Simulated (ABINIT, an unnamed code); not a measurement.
An input for ABINIT 10.8.3 (AlN (P6_3mc)):

```
acell 3*1.0 Angstrom
rprim 
  3.113000000011 -0.000000000003 0.000000000000
  -1.556500000003 2.695937081992 0.000000000000
  0.000000000000 0.000000000000 4.981000000000
ntypat 2
znucl 13 7
natom 4
typat 1 1 2 2
xred 
  0.333333333333 0.666666666667 0.000000000000
  0.666666666667 0.333333333333 0.500000000000
  0.333333333333 0.666666666667 0.380000000000
  0.666666666667 0.333333333333 0.880000000000
pp_dirpath "pseudos"
pseudos "Al.upf, N.upf"
ecut 36
ngkpt 6 6 4
nshiftk 1
shiftk 0 0 0
kptopt 1
chksymbreak 0
iscf -2
irdden 1
istwfk *1
nband 144
nbdbuf 12
tolwfr 1e-09
nstep 60
prtvol 0
nline 8
indata_prefix "in"
outdata_prefix "out"
tmpdata_prefix "tmp"
```

The database entry behind the starting cell differs from later determinations by our own check (inner coordinate u about 0.002 short), so it need not match the best structure at ambient conditions.

```sh
OMP_NUM_THREADS=1 mpirun -n 56 abinit run.abi > log
```

**Question.** How long will it take on 56 MPI ranks of Arm Neoverse N1, host not shared, and how much memory?

It took 23 s; on shared hardware allow 11 s to 45 s. Peak host memory was 3.3 GiB.

[Paths, hosts, dates, memory and timing lines, banners, echoed tables and standing remarks are left out of the program output.]

[Logs are printed without paths, hosts, clocks, repeated set-up lines and the standing remarks that a program may print on its own settings, such as how far it seeks lower states.]

[Runs of the session that timed out or met a known fault of the program may be left out.]

[Hosts, paths, dates, database ids (printed as entryN), source tags and the programs' standing remarks are cut or masked in the printed files.]

[G0W0 gaps are taken among the corrected bands and points alone; a level outside them can change the order at an edge.]

[Where the unnamed code stands beside ABINIT at settings called matched, ABINIT's density can come from a denser mesh and the files from another edition; pairs whose starting gaps differed by over 0.03 eV were left out, so agreement reads better than it is.]
